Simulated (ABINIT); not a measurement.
# RbCl (Pm-3m): a self-consistent loop beyond G0W0, cycle by cycle, part 2 of 3

Aim: iterate the self-energy on RbCl (Pm-3m) and follow the gap from cycle to cycle.

ABINIT 10.8.3; LDA and many-body steps on it, plane waves. Known limits of the many-body steps: not at the basis limit; no spin-orbit coupling; coarse k mesh.

So far. Step 5 (evGW0, cycle 1): Against G0W0 in ABINIT (2×2×2 mesh, 48 bands, screening to 106.1 eV, Godby-Needs plasmon pole), the gap moves by +0.566 eV. This first cycle still uses the starting levels; it takes the full correction, at all points of the mesh, and its linearised value is 7.257 eV. Step 6 (evGW0, cycle 2): Against the cycle before, the gap moves by −0.145 eV.

## (7) evGW0, cycle 3

Level of this step: evGW0 on LDA, plane waves, norm-conserving pseudopotentials (ABINIT).

File run.abi:

```
acell 3*1.0 Angstrom
rprim 
  3.935970510000 0.000000000000 0.000000000000
  0.000000000000 3.935970510000 0.000000000000
  0.000000000000 0.000000000000 3.935970510000
ntypat 2
znucl 37 17
natom 2
typat 1 2
xred 
  0.000000000000 0.000000000000 0.000000000000
  0.500000000000 0.500000000000 0.500000000000
pp_dirpath "pseudos"
pseudos "Rb.upf, Cl.upf"
ecut 24
ngkpt 2 2 2
nshiftk 1
shiftk 0 0 0
kptopt 1
chksymbreak 0
istwfk *1
occopt 1
irdwfk 1
optdriver 4
nband 48
gwcalctyp 10
ecutsigx 24
symsigma 1
nkptgw 4
kptgw 
  0.0000000000 0.0000000000 0.0000000000
  0.5000000000 0.0000000000 0.0000000000
  0.5000000000 0.5000000000 0.0000000000
  0.5000000000 0.5000000000 0.5000000000
bdgw 
  1 14
  1 14
  1 14
  1 14
ecuteps 3.9
irdscr 1
ppmodel 1
irdqps 1
indata_prefix "in"
outdata_prefix "out"
tmpdata_prefix "tmp"
```

On the command line:

```bash
$ OMP_NUM_THREADS=1 mpirun -n 4 abinit run.abi > log
```

The log of the run:

```text
.Version 10.8.3 of ABINIT. v10.8.2 released Aug 2026.

 Symmetries : space group Pm -3 m (#221); Bravais cP (primitive cubic)
[... echo of the input left out ...]
== DATASET  1 ==================================================================
-   mpi_nproc: 4, omp_nthreads: 1 (-1 if OMP is not activated)

--- !DatasetInfo
iteration_state: {dtset: 1, }
dimensions: {natom: 2, nkpt: 4, mband: 48, nsppol: 1, nspinor: 1, nspden: 1, mpw: 2360, }
cutoff_energies: {ecut:  24.0, pawecutdg:  -1.0, }
[...]
.  kptgw no:  2; Maximum DeltaE = (   0.391   0.200) for band index:  1
.  kptgw no:  3; Maximum DeltaE = (   1.110   0.304) for band index:  1
.  kptgw no:  4; Maximum DeltaE = (   0.869   0.050) for band index:  1

== END DATASET(S) ==============================================================
================================================================================

 -outvars: echo values of variables after computation  --------
           etotal      0.0000000000E+00
            nband          48
             nkpt           4
          spgroup         221
 [... the other variables as echoed above ...]

 Calculation completed.
```

It took 5.8 s on 4 MPI ranks of Arm Neoverse V2, shared host; peak memory 0.47 GiB; 23 s of CPU time.

Numbers from this step:

```yaml
quasiparticle_gap_on_the_mesh: 7.685 eV
gap_of_the_density_functional_on_the_mesh: 4.523 eV
k_of_the_valence_top: 0.5, 0.5, 0
k_of_the_conduction_bottom: 0, 0, 0
least_direct_quasiparticle_gap_on_the_computed_points: 7.775 eV
```

Against the cycle before, the gap moves by +0.007 eV.

## (8) Screening, 2×2×2 mesh, 48 bands, screening to 106.1 eV

This step: RPA screening on LDA, plane waves, norm-conserving pseudopotentials.

run.abi: that of step 7 with these lines changed.

```diff
@@ -23,22 +23,13 @@
 irdwfk 1
-optdriver 4
+optdriver 3
 nband 48
+ecuteps 3.9
+inclvkb 2
+awtr 1
+symchi 1
 gwcalctyp 10
-ecutsigx 24
-symsigma 1
-nkptgw 4
-kptgw 
-  0.0000000000 0.0000000000 0.0000000000
-  0.5000000000 0.0000000000 0.0000000000
-  0.5000000000 0.5000000000 0.0000000000
-  0.5000000000 0.5000000000 0.5000000000
-bdgw 
-  1 14
-  1 14
-  1 14
-  1 14
-ecuteps 3.9
-irdscr 1
-ppmodel 1
-irdqps 1
+mbpt_sciss 3.361 eV
+nqptdm 1
+qptdm 
+  0 0 0
 indata_prefix "in"
```

The log of the run:

```text
.Version 10.8.3 of ABINIT. v10.8.2 released Aug 2026.

 Symmetries : space group Pm -3 m (#221); Bravais cP (primitive cubic)
[... echo of the input left out ...]
== DATASET  1 ==================================================================
-   mpi_nproc: 4, omp_nthreads: 1 (-1 if OMP is not activated)

--- !DatasetInfo
iteration_state: {dtset: 1, }
dimensions: {natom: 2, nkpt: 4, mband: 48, nsppol: 1, nspinor: 1, nspden: 1, mpw: 2360, }
cutoff_energies: {ecut:  24.0, pawecutdg:  -1.0, }
electrons: {nelect:   1.60000000E+01, charge:   0.00000000E+00, occopt:   1.00000000E+00, tsmear:   1.00000000E-02, }

 SCREENING: Calculation of the susceptibility and dielectric matrices

 Based on a program developped by R.W. Godby, V. Olevano, G. Onida, and L. Reining.
 Incorporated in ABINIT by V. Olevano, G.-M. Rignanese, and M. Torrent.
.Using double precision arithmetic ; gwpc =  8

[... cell and pseudopotentials left out ...]
--------------------------------------------------------------------------------

 ==== K-mesh for the wavefunctions ====
 Number of points in the irreducible wedge :     4
[... list of points left out ...]
 Together with 48 symmetry operations and time-reversal symmetry
 yields     8 points in the full Brillouin Zone.

 ==== Q-mesh for the screening function ====
 Number of points in the irreducible wedge :     4
[... list of points left out ...]
 Together with 48 symmetry operations and time-reversal symmetry
 yields     8 points in the full Brillouin Zone.

 setmesh: FFT mesh size selected  =    24x   24x   24
          total number of points  =        13824

 vcoul_init : cutoff-mode = AUXILIARY_FUNCTION
 q-points for optical limit:   1
     1)      0.000010    0.000020    0.000030

 Dielectric matrix will be calculated only for some
 selected q points provided by the user through the input variables
 nqptdm and qptdm

- screening: taking advantage of time-reversal symmetry
- Maximum band index for partially occupied states nbvw = 8
- Remaining bands to be divided among processors   nbcw = 40
- Number of bands treated by each node ~10

 rdqps: reading QP wavefunctions of the previous step
        looking for file in_QPS
 file not found, 1st iteration initialized with KS eigenelements

 screening : performing a first self-consistency
 update of the energies in W by a scissor operator
 applying a scissor operator of [eV] :   3.361

 Number of electrons calculated from density =   16.0000; Expected =   16.0000
 average of density, n =  0.038884
 r_s =    1.8311
 omega_plasma =   19.0213 [eV]

 calculating chi0 at frequencies [eV] :
  1    0.000000E+00    0.000000E+00
  2    0.000000E+00    1.902127E+01

--------------------------------------------------------------------------------
  q-point number  1        q = ( 0.000000, 0.000000, 0.000000) [r.l.u.]
--------------------------------------------------------------------------------
[... chi0 elements left out ...]
 For q-point:  0.000010 0.000020 0.000030
  dielectric constant =   2.5515
  dielectric constant without local fields =   2.8734

  Average fulfillment of the sum rule on Im[epsilon] for q-point    1 :     68.84  [%]
[... wings left out ...]
== END DATASET(S) ==============================================================
================================================================================

 -outvars: echo values of variables after computation  --------
           etotal      0.0000000000E+00
            nband          48
             nkpt           4
          spgroup         221
 [... the other variables as echoed above ...]

 Calculation completed.
```

Wall time 2.2 s (4 MPI ranks); peak memory 0.09 GiB; 8.3 s of CPU time.

This step gave:

| Item | Value |
| --- | --- |
| ε∞ with local fields, on this mesh, along the program's q direction | 2.551 |
| the same without local fields | 2.873 |
| plasma frequency | 19.02 eV |
| plane waves in the screening matrix | 147 |

This screening uses the functional's bands under a rigid shift, the mean opening of the cycle before.

## (9) Screening, 2×2×2 mesh, 48 bands, screening to 106.1 eV

This step: RPA screening on LDA from quasiparticle energies, plane waves, norm-conserving pseudopotentials.

run.abi: that of step 8 with these lines changed.

```diff
@@ -29,7 +29,9 @@
 symchi 1
+irdqps 1
 gwcalctyp 10
-mbpt_sciss 3.361 eV
-nqptdm 1
+nqptdm 3
 qptdm 
-  0 0 0
+  0.5000000000 0.0000000000 0.0000000000
+  0.5000000000 0.5000000000 0.0000000000
+  0.5000000000 0.5000000000 0.5000000000
 indata_prefix "in"
```

File mrgscr.stdin:

```
2
merged
q0_SCR
out_SCR
1
```

On the command line:

```bash
$ OMP_NUM_THREADS=1 mpirun -n 4 abinit run.abi > log; mrgscr < mrgscr.stdin
```

The log of the run:

```text
.Version 10.8.3 of ABINIT. v10.8.2 released Aug 2026.

 Symmetries : space group Pm -3 m (#221); Bravais cP (primitive cubic)
[... echo of the input left out ...]
== DATASET  1 ==================================================================
-   mpi_nproc: 4, omp_nthreads: 1 (-1 if OMP is not activated)

--- !DatasetInfo
iteration_state: {dtset: 1, }
dimensions: {natom: 2, nkpt: 4, mband: 48, nsppol: 1, nspinor: 1, nspden: 1, mpw: 2360, }
cutoff_energies: {ecut:  24.0, pawecutdg:  -1.0, }
[...]
q-point number  1        q = ( 0.500000, 0.000000, 0.000000) [r.l.u.]
--------------------------------------------------------------------------------
[... chi0 elements left out ...]
  Average fulfillment of the sum rule on Im[epsilon] for q-point    2 :     82.12  [%]

--------------------------------------------------------------------------------
  q-point number  2        q = ( 0.500000, 0.500000, 0.000000) [r.l.u.]
--------------------------------------------------------------------------------
[... chi0 elements left out ...]
  Average fulfillment of the sum rule on Im[epsilon] for q-point    3 :     76.55  [%]

 [... 1 further q-points ...]
```

Run time: 2.1 s. Hardware: 4 MPI ranks; peak memory 0.09 GiB.

This step gave:

* plasma frequency: 19.02 eV
* plane waves in the screening matrix: 147

This screening reads the quasiparticle levels of the cycle before.

## (10) evGW, cycle 1

This step: evGW on LDA, plane waves, norm-conserving pseudopotentials.

run.abi: that of step 9 with these lines changed.

```diff
@@ -23,12 +23,10 @@
 irdwfk 1
-optdriver 3
+optdriver 4
 nband 48
-ecuteps 3.9
-inclvkb 2
-awtr 1
-symchi 1
-irdqps 1
 gwcalctyp 10
-nqptdm 3
-qptdm 
+ecutsigx 24
+symsigma 1
+nkptgw 4
+kptgw 
+  0.0000000000 0.0000000000 0.0000000000
   0.5000000000 0.0000000000 0.0000000000
@@ -36,2 +34,11 @@
   0.5000000000 0.5000000000 0.5000000000
+bdgw 
+  1 14
+  1 14
+  1 14
+  1 14
+ecuteps 3.9
+irdscr 1
+ppmodel 1
+irdqps 1
 indata_prefix "in"
```

On the command line:

```bash
$ OMP_NUM_THREADS=1 mpirun -n 4 abinit run.abi > log
```

The log of the run:

```text
.Version 10.8.3 of ABINIT. v10.8.2 released Aug 2026.

 Symmetries : space group Pm -3 m (#221); Bravais cP (primitive cubic)
[... echo of the input left out ...]
== DATASET  1 ==================================================================
-   mpi_nproc: 4, omp_nthreads: 1 (-1 if OMP is not activated)

--- !DatasetInfo
iteration_state: {dtset: 1, }
dimensions: {natom: 2, nkpt: 4, mband: 48, nsppol: 1, nspinor: 1, nspden: 1, mpw: 2360, }
cutoff_energies: {ecut:  24.0, pawecutdg:  -1.0, }
[...]
.  kptgw no:  2; Maximum DeltaE = ( -50.065  22.118) for band index:  2
.  kptgw no:  3; Maximum DeltaE = (  -0.030   1.995) for band index:  2
.  kptgw no:  4; Maximum DeltaE = (  -3.528   4.915) for band index:  2

== END DATASET(S) ==============================================================
================================================================================

 -outvars: echo values of variables after computation  --------
           etotal      0.0000000000E+00
            nband          48
             nkpt           4
          spgroup         221
 [... the other variables as echoed above ...]

 Calculation completed.
```

The job ended after 5.7 s (4 MPI ranks; peak memory 0.47 GiB; 23 s of CPU time).

This step gave:

- quasiparticle gap on the mesh: 8.327 eV
- gap of the density functional on the mesh: 4.523 eV
- k of the valence top: 0.5, 0.5, 0
- k of the conduction bottom: 0, 0, 0
- least direct quasiparticle gap on the computed points: 8.414 eV

Against G0W0 in ABINIT (2×2×2 mesh, 48 bands, screening to 106.1 eV, Godby-Needs plasmon pole), the gap moves by +1.070 eV.

## (11) Screening, 2×2×2 mesh, 48 bands, screening to 106.1 eV

This step: RPA screening on LDA, plane waves, norm-conserving pseudopotentials.

run.abi: that of step 10 with these lines changed.

```diff
@@ -23,22 +23,13 @@
 irdwfk 1
-optdriver 4
+optdriver 3
 nband 48
+ecuteps 3.9
+inclvkb 2
+awtr 1
+symchi 1
 gwcalctyp 10
-ecutsigx 24
-symsigma 1
-nkptgw 4
-kptgw 
-  0.0000000000 0.0000000000 0.0000000000
-  0.5000000000 0.0000000000 0.0000000000
-  0.5000000000 0.5000000000 0.0000000000
-  0.5000000000 0.5000000000 0.5000000000
-bdgw 
-  1 14
-  1 14
-  1 14
-  1 14
-ecuteps 3.9
-irdscr 1
-ppmodel 1
-irdqps 1
+mbpt_sciss 4.021 eV
+nqptdm 1
+qptdm 
+  0 0 0
 indata_prefix "in"
```

The log of the run:

```text
.Version 10.8.3 of ABINIT. v10.8.2 released Aug 2026.

 Symmetries : space group Pm -3 m (#221); Bravais cP (primitive cubic)
[... echo of the input left out ...]
== DATASET  1 ==================================================================
-   mpi_nproc: 4, omp_nthreads: 1 (-1 if OMP is not activated)

--- !DatasetInfo
iteration_state: {dtset: 1, }
dimensions: {natom: 2, nkpt: 4, mband: 48, nsppol: 1, nspinor: 1, nspden: 1, mpw: 2360, }
cutoff_energies: {ecut:  24.0, pawecutdg:  -1.0, }
[...]
[... chi0 elements left out ...]
 For q-point:  0.000010 0.000020 0.000030
  dielectric constant =   2.4776
  dielectric constant without local fields =   2.7784

  Average fulfillment of the sum rule on Im[epsilon] for q-point    1 :     70.53  [%]
[... wings left out ...]
== END DATASET(S) ==============================================================
================================================================================

 -outvars: echo values of variables after computation  --------
           etotal      0.0000000000E+00
            nband          48
             nkpt           4
          spgroup         221
 [... the other variables as echoed above ...]

 Calculation completed.
```

Elapsed: 2.2 s, on 4 MPI ranks; peak memory 0.09 GiB; 8.3 s of CPU time.

This step gave:

```
ε∞ with local fields, on this mesh, along the program's q direction : 2.478
the same without local fields                                       : 2.778
plasma frequency                                                    : 19.02 eV
plane waves in the screening matrix                                 : 147
```

This screening uses the functional's bands under a rigid shift, the mean opening of the cycle before.

## (12) Screening, 2×2×2 mesh, 48 bands, screening to 106.1 eV

This step: RPA screening on LDA from quasiparticle energies, plane waves, norm-conserving pseudopotentials.

run.abi: that of step 11 with these lines changed.

```diff
@@ -29,7 +29,9 @@
 symchi 1
+irdqps 1
 gwcalctyp 10
-mbpt_sciss 4.021 eV
-nqptdm 1
+nqptdm 3
 qptdm 
-  0 0 0
+  0.5000000000 0.0000000000 0.0000000000
+  0.5000000000 0.5000000000 0.0000000000
+  0.5000000000 0.5000000000 0.5000000000
 indata_prefix "in"
```

mrgscr.stdin is that of step 9.

On the command line:

```bash
$ OMP_NUM_THREADS=1 mpirun -n 4 abinit run.abi > log; mrgscr < mrgscr.stdin
```

The log of the run:

```text
.Version 10.8.3 of ABINIT. v10.8.2 released Aug 2026.

 Symmetries : space group Pm -3 m (#221); Bravais cP (primitive cubic)
[... echo of the input left out ...]
== DATASET  1 ==================================================================
-   mpi_nproc: 4, omp_nthreads: 1 (-1 if OMP is not activated)

--- !DatasetInfo
iteration_state: {dtset: 1, }
dimensions: {natom: 2, nkpt: 4, mband: 48, nsppol: 1, nspinor: 1, nspden: 1, mpw: 2360, }
cutoff_energies: {ecut:  24.0, pawecutdg:  -1.0, }
[...]
q-point number  1        q = ( 0.500000, 0.000000, 0.000000) [r.l.u.]
--------------------------------------------------------------------------------
[... chi0 elements left out ...]
  Average fulfillment of the sum rule on Im[epsilon] for q-point    2 :     84.24  [%]

--------------------------------------------------------------------------------
  q-point number  2        q = ( 0.500000, 0.500000, 0.000000) [r.l.u.]
--------------------------------------------------------------------------------
[... chi0 elements left out ...]
  Average fulfillment of the sum rule on Im[epsilon] for q-point    3 :     78.37  [%]

 [... 1 further q-points ...]
```

Wall time 2.1 s (4 MPI ranks); peak memory 0.09 GiB.

This step gave:

* plasma frequency: 19.02 eV
* plane waves in the screening matrix: 147

This screening reads the quasiparticle levels of the cycle before.

## (13) evGW, cycle 2

This step: evGW on LDA, plane waves, norm-conserving pseudopotentials.

run.abi: that of step 12 with these lines changed.

```diff
@@ -23,12 +23,10 @@
 irdwfk 1
-optdriver 3
+optdriver 4
 nband 48
-ecuteps 3.9
-inclvkb 2
-awtr 1
-symchi 1
-irdqps 1
 gwcalctyp 10
-nqptdm 3
-qptdm 
+ecutsigx 24
+symsigma 1
+nkptgw 4
+kptgw 
+  0.0000000000 0.0000000000 0.0000000000
   0.5000000000 0.0000000000 0.0000000000
@@ -36,2 +34,11 @@
   0.5000000000 0.5000000000 0.5000000000
+bdgw 
+  1 14
+  1 14
+  1 14
+  1 14
+ecuteps 3.9
+irdscr 1
+ppmodel 1
+irdqps 1
 indata_prefix "in"
```

On the command line:

```bash
$ OMP_NUM_THREADS=1 mpirun -n 4 abinit run.abi > log
```

The log of the run:

```text
.Version 10.8.3 of ABINIT. v10.8.2 released Aug 2026.

 Symmetries : space group Pm -3 m (#221); Bravais cP (primitive cubic)
[... echo of the input left out ...]
== DATASET  1 ==================================================================
-   mpi_nproc: 4, omp_nthreads: 1 (-1 if OMP is not activated)

--- !DatasetInfo
iteration_state: {dtset: 1, }
dimensions: {natom: 2, nkpt: 4, mband: 48, nsppol: 1, nspinor: 1, nspden: 1, mpw: 2360, }
cutoff_energies: {ecut:  24.0, pawecutdg:  -1.0, }
[...]
.  kptgw no:  2; Maximum DeltaE = (   2.378   7.799) for band index:  2
.  kptgw no:  3; Maximum DeltaE = (   0.159   1.068) for band index:  2
.  kptgw no:  4; Maximum DeltaE = (   2.302   6.219) for band index:  2

== END DATASET(S) ==============================================================
================================================================================

 -outvars: echo values of variables after computation  --------
           etotal      0.0000000000E+00
            nband          48
             nkpt           4
          spgroup         221
 [... the other variables as echoed above ...]

 Calculation completed.
```

The job ended after 5.7 s (4 MPI ranks; peak memory 0.47 GiB; 22 s of CPU time).

Numbers from this step:

```
quasiparticle gap on the mesh                         : 8.413 eV
gap of the density functional on the mesh             : 4.523 eV
k of the valence top                                  : 0.5, 0.5, 0
k of the conduction bottom                            : 0, 0, 0
least direct quasiparticle gap on the computed points : 8.5 eV
```

Against the cycle before, the gap moves by +0.086 eV.

## (14) Screening, 2×2×2 mesh, 48 bands, screening to 106.1 eV

This step: RPA screening on LDA, plane waves, norm-conserving pseudopotentials.

run.abi: that of step 13 with these lines changed.

```diff
@@ -23,22 +23,13 @@
 irdwfk 1
-optdriver 4
+optdriver 3
 nband 48
+ecuteps 3.9
+inclvkb 2
+awtr 1
+symchi 1
 gwcalctyp 10
-ecutsigx 24
-symsigma 1
-nkptgw 4
-kptgw 
-  0.0000000000 0.0000000000 0.0000000000
-  0.5000000000 0.0000000000 0.0000000000
-  0.5000000000 0.5000000000 0.0000000000
-  0.5000000000 0.5000000000 0.5000000000
-bdgw 
-  1 14
-  1 14
-  1 14
-  1 14
-ecuteps 3.9
-irdscr 1
-ppmodel 1
-irdqps 1
+mbpt_sciss 4.108 eV
+nqptdm 1
+qptdm 
+  0 0 0
 indata_prefix "in"
```

The log of the run:

```text
.Version 10.8.3 of ABINIT. v10.8.2 released Aug 2026.

 Symmetries : space group Pm -3 m (#221); Bravais cP (primitive cubic)
[... echo of the input left out ...]
== DATASET  1 ==================================================================
-   mpi_nproc: 4, omp_nthreads: 1 (-1 if OMP is not activated)

--- !DatasetInfo
iteration_state: {dtset: 1, }
dimensions: {natom: 2, nkpt: 4, mband: 48, nsppol: 1, nspinor: 1, nspden: 1, mpw: 2360, }
cutoff_energies: {ecut:  24.0, pawecutdg:  -1.0, }
[...]
[... chi0 elements left out ...]
 For q-point:  0.000010 0.000020 0.000030
  dielectric constant =   2.4685
  dielectric constant without local fields =   2.7666

  Average fulfillment of the sum rule on Im[epsilon] for q-point    1 :     70.75  [%]
[... wings left out ...]
== END DATASET(S) ==============================================================
================================================================================

 -outvars: echo values of variables after computation  --------
           etotal      0.0000000000E+00
            nband          48
             nkpt           4
          spgroup         221
 [... the other variables as echoed above ...]

 Calculation completed.
```

It took 2.2 s on 4 MPI ranks; peak memory 0.09 GiB; 8.3 s of CPU time.

This step gave:

* ε∞ with local fields, on this mesh, along the program's q direction: 2.469
* the same without local fields: 2.767
* plasma frequency: 19.02 eV
* plane waves in the screening matrix: 147

This screening uses the functional's bands under a rigid shift, the mean opening of the cycle before.

(Part 2 of 3 ends here.)

[Paths, hosts, dates, memory and timing lines, banners, echoed tables and standing remarks are left out of the program output.]

[Logs are printed without paths, hosts, clocks, repeated set-up lines and the standing remarks that a program may print on its own settings, such as how far it seeks lower states.]

[Runs of the session that timed out or met a known fault of the program may be left out.]

[Hosts, paths, dates, database ids (printed as entryN), source tags and the programs' standing remarks are cut or masked in the printed files.]

[G0W0 gaps are taken among the corrected bands and points alone; a level outside them can change the order at an edge.]

[Where the unnamed code stands beside ABINIT at settings called matched, ABINIT's density can come from a denser mesh and the files from another edition; pairs whose starting gaps differed by over 0.03 eV were left out, so agreement reads better than it is.]
